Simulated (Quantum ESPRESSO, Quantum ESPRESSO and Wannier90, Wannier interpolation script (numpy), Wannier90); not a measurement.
# CoSi2: Hall response under strain

Aim: follow the Hall conductivities of CoSi2 as the cell is strained.

Program: Quantum ESPRESSO and Wannier90. Level of theory: PBE, plane waves, spinors with spin–orbit coupling; Wannier interpolation. Results are calculated unless marked as measured.

The database entry behind the starting cell differs from later determinations by our own check (0.1 to 0.3 % short, probably kX units), so it need not match the best structure at ambient conditions.

## Step 1: The structure

The structure is cubic, space group Fm-3m (No. 225). Conventional cell: a = 5.356 Å, b = 5.356 Å, c = 5.356 Å, α = 90.00°, β = 90.00°, γ = 90.00°. Nearest to Co lie 8 Si at 2.32 Å. Si has 4 Co at 2.32 Å nearest. Farther neighbours are not listed.

The cell is taken from the Crystallography Open Database. 

## Step 2: Self-consistent run, Quantum ESPRESSO

A spin Hall current needs spin–orbit coupling here, so the states are spinors from the start. The run fixes the density and the energy scale for the windows of the Wannier step.

Input file scf.in:

```
&control
  calculation = 'scf', prefix = 'w', outdir = './tmp', pseudo_dir = './pseudo'
/
&system
  ibrav = 0, nat = 3, ntyp = 2
  ecutwfc = 82
  occupations = 'smearing', smearing = 'fd', degauss = 0.003675
  nbnd = 45
  noncolin = .true., lspinorb = .true.
/
&electrons
  conv_thr = 1e-09, mixing_beta = 0.4, mixing_mode = 'plain', electron_maxstep = 100
/
CELL_PARAMETERS angstrom
 0.00000000 2.67800000 2.67800000
 2.67800000 0.00000000 2.67800000
 2.67800000 2.67800000 0.00000000
ATOMIC_SPECIES
 Co 1.0 Co.upf
 Si 1.0 Si.upf
ATOMIC_POSITIONS crystal
 Co 0.00000000 0.00000000 0.00000000
 Si 0.25000000 0.25000000 0.25000000
 Si 0.75000000 0.75000000 0.75000000
K_POINTS automatic
 7 7 7 0 0 0
```

Run with:

```sh
$ OMP_NUM_THREADS=1 mpirun -n 4 pw.x -nk 4 -in scf.in > scf.out
```

Log:

```text
[excerpt: banner, timings and solver notes left out]
Program PWSCF v.7.5 starts
     bravais-lattice index     =            0
     lattice parameter (alat)  =       7.1569  a.u.
     unit-cell volume          =     259.2139 (a.u.)^3
     number of atoms/cell      =            3
     number of atomic types    =            2
     number of electrons       =        25.00
     number of Kohn-Sham states=           45
[...]
Called by electrons:
     Called by c_bands:
     Called by *egterg:
     Called by h_psi:
                                        0.00s GPU  (     200 calls)
     General routines
     Parallel routines
=------------------------------------------------------------------------------=
   JOB DONE.
=------------------------------------------------------------------------------=
=------------------------------------------------------------------------------=
   JOB DONE.
=------------------------------------------------------------------------------=
[key lines of the parts left out:]
!    total energy              =    -323.05725413 Ry
the Fermi energy is    13.0541 ev
convergence has been achieved in  11 iterations
```

Elapsed: 39 s, on 4 MPI ranks of Arm Neoverse V1, shared host.

This step gave:

- Fermi energy: 13.05 eV

The run, held to time reversal, converged; its Fermi energy lies at 13.05 eV on this program's zero.

## Step 3: States on the Wannier mesh

This interface needs every point of a uniform mesh, without symmetry, and many empty states for the outer window.

Input file nscf.in:

```
&control
  calculation = 'nscf', prefix = 'w', outdir = './tmp', pseudo_dir = './pseudo', verbosity = 'low'
/
&system
  ibrav = 0, nat = 3, ntyp = 2
  ecutwfc = 82
  occupations = 'smearing', smearing = 'fd', degauss = 0.003675
  nbnd = 78
  noncolin = .true., lspinorb = .true.
  nosym = .true., noinv = .true.
/
&electrons
  conv_thr = 1e-09, mixing_beta = 0.4, mixing_mode = 'plain', electron_maxstep = 100, diago_full_acc = .true.
/
CELL_PARAMETERS angstrom
 0.00000000 2.67800000 2.67800000
 2.67800000 0.00000000 2.67800000
 2.67800000 2.67800000 0.00000000
ATOMIC_SPECIES
 Co 1.0 Co.upf
 Si 1.0 Si.upf
ATOMIC_POSITIONS crystal
 Co 0.00000000 0.00000000 0.00000000
 Si 0.25000000 0.25000000 0.25000000
 Si 0.75000000 0.75000000 0.75000000
K_POINTS crystal
125
 0.0000000000 0.0000000000 0.0000000000 0.00800000
 0.0000000000 0.0000000000 0.2000000000 0.00800000
 0.0000000000 0.0000000000 0.4000000000 0.00800000
 ... (the rest of the uniform mesh)
```

Run with:

```sh
$ OMP_NUM_THREADS=1 mpirun -n 4 pw.x -nk 4 -in nscf.in > nscf.out
```

Log:

```text
[excerpt: banner, timings and solver notes left out]
[banner, memory and clock lines left out]
     bravais-lattice index     =            0
     lattice parameter (alat)  =       7.1569  a.u.
     unit-cell volume          =     259.2139 (a.u.)^3
     number of atoms/cell      =            3
     number of atomic types    =            2
     number of electrons       =        25.00
     number of Kohn-Sham states=           78
     kinetic-energy cutoff     =      82.0000  Ry
     charge density cutoff     =     328.0000  Ry
[...]
Dense  grid:    26133 G-vectors     FFT dimensions: (  45,  45,  45)
     The potential is recalculated from file :
     ./tmp/w.save/charge-density
     Starting wfcs are   36 randomized atomic wfcs +   42 random wfcs
     Band Structure Calculation
     End of band structure calculation
     Number of k-points >= 100: set verbosity='high' to print the bands.
     the Fermi energy is    12.9113 ev
     (compare with:    13.0541 eV, computed in scf)
     XML data file, pseudopotentials, collected wavefunctions
                                        0.00s GPU  (    1249 calls)
                                        0.00s GPU  (    1249 calls)
```

Run time: 5.3 min. Hardware: 4 MPI ranks.

## Step 4: Overlaps, projections and spin matrices

Overlaps between neighbouring points give spreads and the position operator; the spin matrices serve the spin current.

Input file pw2wan.in:

```
&inputpp
  outdir = './tmp', prefix = 'w', seedname = 'w'
  write_mmn = .true., write_amn = .true., write_spn = .true., spn_formatted = .true.
/
```

Run with:

```sh
$ OMP_NUM_THREADS=1 mpirun -n 4 pw2wannier90.x -in pw2wan.in > pw2wannier90.out
```

Log:

```text
[excerpt: banner, timings and solver notes left out]
[banner, memory and clock lines left out]
     Reading nscf_save data
     ./tmp/w.save/
     IMPORTANT: XC functional enforced from input :
     Exchange-correlation= PBE
                           (   1   4   3   4   0   0   0)
     Any further DFT definition will be discarded
     Please, verify this is what you really want
     Reading collected, re-writing distributed wavefunctions
      Spin CASE ( non-collinear )
  Wannier mode is: standalone
  -----------------
  *** Reading nnkp
  -----------------
[...]
0.000000    0.000000    0.000000  1  1  1    1.000000
[... cut ...]
  *** Compute  A projections
  Number of local k points =      125
  AMN calculated
  ---------------
  *** Compute  M
  ---------------
  Number of local k points =      125
  MMN calculated
  ------------------
  *** Compute  Spin
  ------------------
  Number of local k points =      125
  SPIN calculated
  *** Orbital terms are not computed
  *** SHC terms are not computed
  ----------------
  *** Write bands
  ----------------
  *** Plot info is not printed
  *** Parity info is not printed
  ------------
  *** Stop pp
  ------------
     Internal routines:
     Internal routines:
```

The job ended after 70 s (4 MPI ranks).

## Step 5: Wannier90

The subspace is chosen for smoothness across the zone with the frozen states kept; with no localisation steps the functions are the projections of the trial orbitals on that subspace.

Input file w.win:

```
num_wann = 34
num_bands = 70
exclude_bands = 1-8
dis_win_max = 45.91
dis_froz_max = 16.05
dis_num_iter = 40
dis_conv_tol = 1e-7
dis_mix_ratio = 0.8
num_iter = 0
conv_tol = 1e-6
conv_window = 4
num_print_cycles = 50
guiding_centres = true
spinors = true
spn_formatted = true
write_u_matrices = true
begin projections
f=0.000000,0.000000,0.000000:s;p;d
f=0.250000,0.250000,0.250000:s;p
f=0.750000,0.750000,0.750000:s;p
end projections
begin unit_cell_cart
ang
 0.00000000 2.67800000 2.67800000
 2.67800000 0.00000000 2.67800000
 2.67800000 2.67800000 0.00000000
end unit_cell_cart
begin atoms_frac
Co 0.00000000 0.00000000 0.00000000
Si 0.25000000 0.25000000 0.25000000
Si 0.75000000 0.75000000 0.75000000
end atoms_frac
mp_grid = 5 5 5
begin kpoints
 0.0000000000 0.0000000000 0.0000000000
 0.0000000000 0.0000000000 0.2000000000
 0.0000000000 0.0000000000 0.4000000000
 ... (the rest of the uniform mesh)
end kpoints
```

Run with:

```sh
$ OMP_NUM_THREADS=1 mpirun -n 4 wannier90.x w > wannier90.out
```

Log:

```text
[excerpt: banners, tables of k-points and intermediate centres left out]
                                    SYSTEM
                                    ------
                              Lattice Vectors (Ang)
                    a_1     0.000000   2.678000   2.678000
                    a_2     2.678000   0.000000   2.678000
                    a_3     2.678000   2.678000   0.000000
                   Unit Cell Volume:      38.41154  (Ang^3)
                        Reciprocal-Space Vectors (Ang^-1)
                    b_1    -1.173112   1.173112   1.173112
[...]
 All done: wannier90 exiting
```

Wannier90's subspace iteration was stopped at its cap, which is common practice; the check of the interpolation is the first test of the model.

This step gave:

- gauge-invariant spread: 27.63 Å²
- diagonal spread: 0.02331 Å²
- off-diagonal spread: 24.01 Å²
- total spread: 51.67 Å²

Interpolated by postw90 (geninterp) along a path through the zone, the model misses the run's bands near the Fermi energy by 25 meV r.m.s. (115 meV at most).

## Step 6: Berry-phase sums

Now the model is summed over the zone. Several meshes show the convergence; the finer ones use the symmetry of the state to skip equivalent points.

A script takes Wannier90's subspace and gauge as they are, with no iterations of its own, and reads the exact spin matrices. Pairs of states closer than 0.02 eV are damped in the spin and orbital sums (the key broadening serves the optics alone). Meshes are rounded to multiples of the Wannier mesh, and the results are averaged over the point group, which imposes its zeros and equalities. 

Input file berry.in:

```
seed = w
model = wannier90
reduce_mesh = true
fermi_energy = 13.05409
temperature = 300
threads = 4
electrons = 17
meshes = 25 25 25  55 55 55  80 80 80
outer_window = -0.3 45.91
frozen_window = -0.3 16.05
broadening = 0.2
```

Run with:

```sh
$ python berry.py berry.in
```

Log:

```text
Wannier interpolation of Berry-phase quantities

 bands 70, functions 34, k-points 125 (5 5 5), neighbours 8
 states in the outer window: 64 to 68; frozen: 14 to 22
 subspace: Omega_I = 27.6307 A^2 [...]; least singular value of the projections 2.70e-01; [...]; share on the trial orbitals 0.9162
 total spread 51.6655 A^2
   n      centre (A)                     spread (A^2)
   1    0.0000    0.0000    0.0000     2.5697
   2    0.0000    0.0000    0.0000     2.5697
   3    0.0000    0.0000    0.0000     2.3862
   4    0.0000    0.0000    0.0000     2.3862
   5    0.0000    0.0000    0.0000     2.3862
   6    0.0000    0.0000    0.0000     2.3862
[...]
sums are averaged over 96 operations of the point group (48 with time reversal)
 Fermi level of the model for 17 electrons at 300 K: 12.9877 eV (-66 meV from the typed one)
 model ready after 6 s

 anomalous Hall conductivity at the Fermi level (S/cm)
   mesh            T = 0: yz          zx          xy    |  T: yz          zx          xy       seconds   points summed
   25   25   25          0.0         0.0         0.0  |         0.0         0.0         0.0      10.6     15625
   55   55   55          0.0         0.0         0.0  |         0.0         0.0         0.0       4.8      7000
   80   80   80          0.0         0.0         0.0  |         0.0         0.0         0.0      12.2     18125
 mesh 25 25 25: spin Hall z:xy x:yz y:zx      43.4      43.4      43.4; orbital     991.7     991.7     991.7; Nernst   0.000   0.000   0.000
 mesh 55 55 55: spin Hall z:xy x:yz y:zx      33.1      33.1      33.1; orbital     994.6     994.6     994.6; Nernst   0.000   0.000   0.000
 mesh 80 80 80: spin Hall z:xy x:yz y:zx      34.7      34.7      34.7; orbital     994.4     994.4     994.4; Nernst   0.000   0.000   0.000
 largest part removed by the averaging on the shifted mesh 25 25 25 (noise of model and mesh): ahc 0, shc 9, ohc 19

 at the Fermi level, T = 300 K: states below 17.000, density of states 1.075 /eV a cell
[...]
plasma energies xx yy zz (eV):    6.235    6.235    6.235
[...]
spin Hall conductivity ((hbar/e) S/cm); rows current, columns field
   x         0.0        0.0        0.0
             0.0        0.0       34.7
             0.0      -34.7        0.0
   y         0.0        0.0      -34.7
             0.0        0.0        0.0
            34.7        0.0        0.0
   z         0.0       34.7        0.0
           -34.7        0.0        0.0
             0.0        0.0        0.0
 orbital (atom-centred) Hall conductivity ((hbar/e) S/cm); rows current, columns field
   x         0.0        0.0        0.0
             0.0        0.0      994.4
             0.0     -994.4        0.0
   y         0.0        0.0     -994.4
             0.0        0.0        0.0
           994.4        0.0        0.0
   z         0.0      994.4        0.0
          -994.4        0.0        0.0
             0.0        0.0        0.0
[...]
done after 34 s
```

Wall time 34 s (4 threads); peak memory 0.54 GiB.

Counting electrons on the dense mesh moves the Fermi energy by -66 meV from the typed one; the mesh and smearing of the self-consistent run and the miss of the model all enter. All sums of the script use the moved value.

The model follows the run's bands within 1.5 eV of the Fermi energy to 25 meV r.m.s. and 115 meV at worst, inside the 50 and 400 meV that were set as limits.

On the meshes from coarse to fine the spin Hall component z:xy at 300 K reads 43, 33 and 35 (hbar/e) S/cm. The last step changes it by about 5 %.

T = 300 K, mesh [80, 80, 80]. The spin Hall conductivity, z:xy = x:yz = y:zx by shift of the Fermi energy, zero at the neutral filling:

| shift of the Fermi energy (eV) | spin Hall conductivity, z:xy = x:yz = y:zx ((hbar/e) S/cm) |
| --- | --- |
| -1.50 | 576 |
| -1.40 | 1407 |
| -1.30 | 1400 |
| -1.20 | 818 |
| -1.10 | 586 |
| -1.00 | 529 |
| -0.90 | 508 |
| -0.80 | 472 |
| -0.65 | 371 |
| -0.55 | 275 |
| -0.45 | 174 |
| -0.35 | 65.6 |
| -0.25 | 43.4 |
| -0.15 | 37.4 |
| -0.05 | 35.6 |
| 0.00 | 34.7 |
| 0.05 | 34.6 |
| 0.15 | 35.4 |
| 0.25 | 38.3 |
| 0.35 | 42.1 |
| 0.45 | 54.1 |
| 0.55 | 87.4 |
| 0.65 | 122 |
| 0.80 | 115 |
| 0.90 | 70.6 |
| 1.00 | 44 |
| 1.10 | 42.8 |
| 1.20 | 38.3 |
| 1.30 | 80.7 |
| 1.40 | 58.7 |
| 1.50 | 28.4 |

## Step 7: SCF on spinors, Quantum ESPRESSO

The cell is changed (axial strain -0.040, counted from the unstrained cell), and the chain is run anew.

The cell differs from the one that the last finished run ended in (a 3.787 → 3.752 Å, b 3.787 → 3.752 Å, c 3.787 → 3.865 Å, α 60.0 → 59.0°, β 60.0 → 59.0°, γ 60.0 → 62.0°).

Changes to scf.in since step 2:

```diff
@@ -14,5 +14,5 @@
 CELL_PARAMETERS angstrom
- 0.00000000 2.67800000 2.67800000
- 2.67800000 0.00000000 2.67800000
- 2.67800000 2.67800000 0.00000000
+ 0.00000000 2.73322230 2.57088000
+ 2.73322230 0.00000000 2.57088000
+ 2.73322230 2.73322230 0.00000000
 ATOMIC_SPECIES
```

Run with:

```sh
$ OMP_NUM_THREADS=1 mpirun -n 4 pw.x -nk 4 -in scf.in > scf.out
```

Log:

```text
[excerpt: banner, timings and solver notes left out]
[banner, memory and clock lines left out]
     bravais-lattice index     =            0
     lattice parameter (alat)  =       7.0909  a.u.
     unit-cell volume          =     259.2139 (a.u.)^3
     number of atoms/cell      =            3
     number of atomic types    =            2
     number of electrons       =        25.00
     number of Kohn-Sham states=           45
[...]
The total energy is F=E-TS. E is the sum of the following terms:
     one-electron contribution =    -208.37410614 Ry
     hartree contribution      =     118.31562997 Ry
     xc contribution           =     -62.53025077 Ry
     ewald contribution        =    -170.46541048 Ry
     convergence has been achieved in  11 iterations
     XML data file, charge density, pseudopotentials, collected wavefunctions
                                        0.00s GPU  (     403 calls)
                                        0.00s GPU  (     403 calls)
[key lines of the parts left out:]
!    total energy              =    -323.05484804 Ry
the Fermi energy is    13.0091 ev
```

It took 76 s on 4 MPI ranks; 5 min of CPU time.

Read from the output:

```yaml
fermi_energy: 13.01 eV
```

The run, held to time reversal, converged; its Fermi energy lies at 13.01 eV on this program's zero.

## Step 8: Wannier90

Wannier90 is run for this member, with no localisation steps.

Changes to w.win since step 5:

```diff
@@ -3,4 +3,4 @@
 exclude_bands = 1-8
-dis_win_max = 45.91
-dis_froz_max = 16.05
+dis_win_max = 45.97
+dis_froz_max = 16.01
 dis_num_iter = 40
@@ -23,5 +23,5 @@
 ang
- 0.00000000 2.67800000 2.67800000
- 2.67800000 0.00000000 2.67800000
- 2.67800000 2.67800000 0.00000000
+ 0.00000000 2.73322230 2.57088000
+ 2.73322230 0.00000000 2.57088000
+ 2.73322230 2.73322230 0.00000000
 end unit_cell_cart
```

Run with:

```sh
$ OMP_NUM_THREADS=1 mpirun -n 4 wannier90.x w > wannier90.out
```

Log:

```text
[excerpt: banners, tables of k-points and intermediate centres left out]
                                    SYSTEM
                                    ------
                              Lattice Vectors (Ang)
                    a_1     0.000000   2.733222   2.570880
                    a_2     2.733222   0.000000   2.570880
                    a_3     2.733222   2.733222   0.000000
                   Unit Cell Volume:      38.41154  (Ang^3)
                        Reciprocal-Space Vectors (Ang^-1)
                    b_1    -1.149410   1.149410   1.221991
[...]
 All done: wannier90 exiting
```

Wannier90's subspace iteration was stopped at its cap, which is common practice; the check of the interpolation is the first test of the model.

Read from the output:

* gauge-invariant spread: 27.09 Å²
* diagonal spread: 0.02096 Å²
* off-diagonal spread: 23.28 Å²
* total spread: 50.39 Å²

Interpolated by postw90 (geninterp) along a path through the zone, the model misses the run's bands near the Fermi energy by 31 meV r.m.s. (127 meV at most).

[end of part 1 of 2]

[Logs and program files are shortened in this print: banners, set-up blocks, solver, clock and traceback lines can be left out without a mark of their own.]

[Logs are printed without paths, hosts, clocks, repeated set-up lines and the standing remarks that a program may print on its own settings, such as how far it seeks lower states.]

[Hosts, paths, dates, database ids (printed as entryN), source tags and the programs' standing remarks are cut or masked in the printed files.]

[Where a cell is said to come from a database of computed structures, the database is the Materials Project.]

[Lattice constants of own cells that a recipe calls measured were typed without a cited source.]
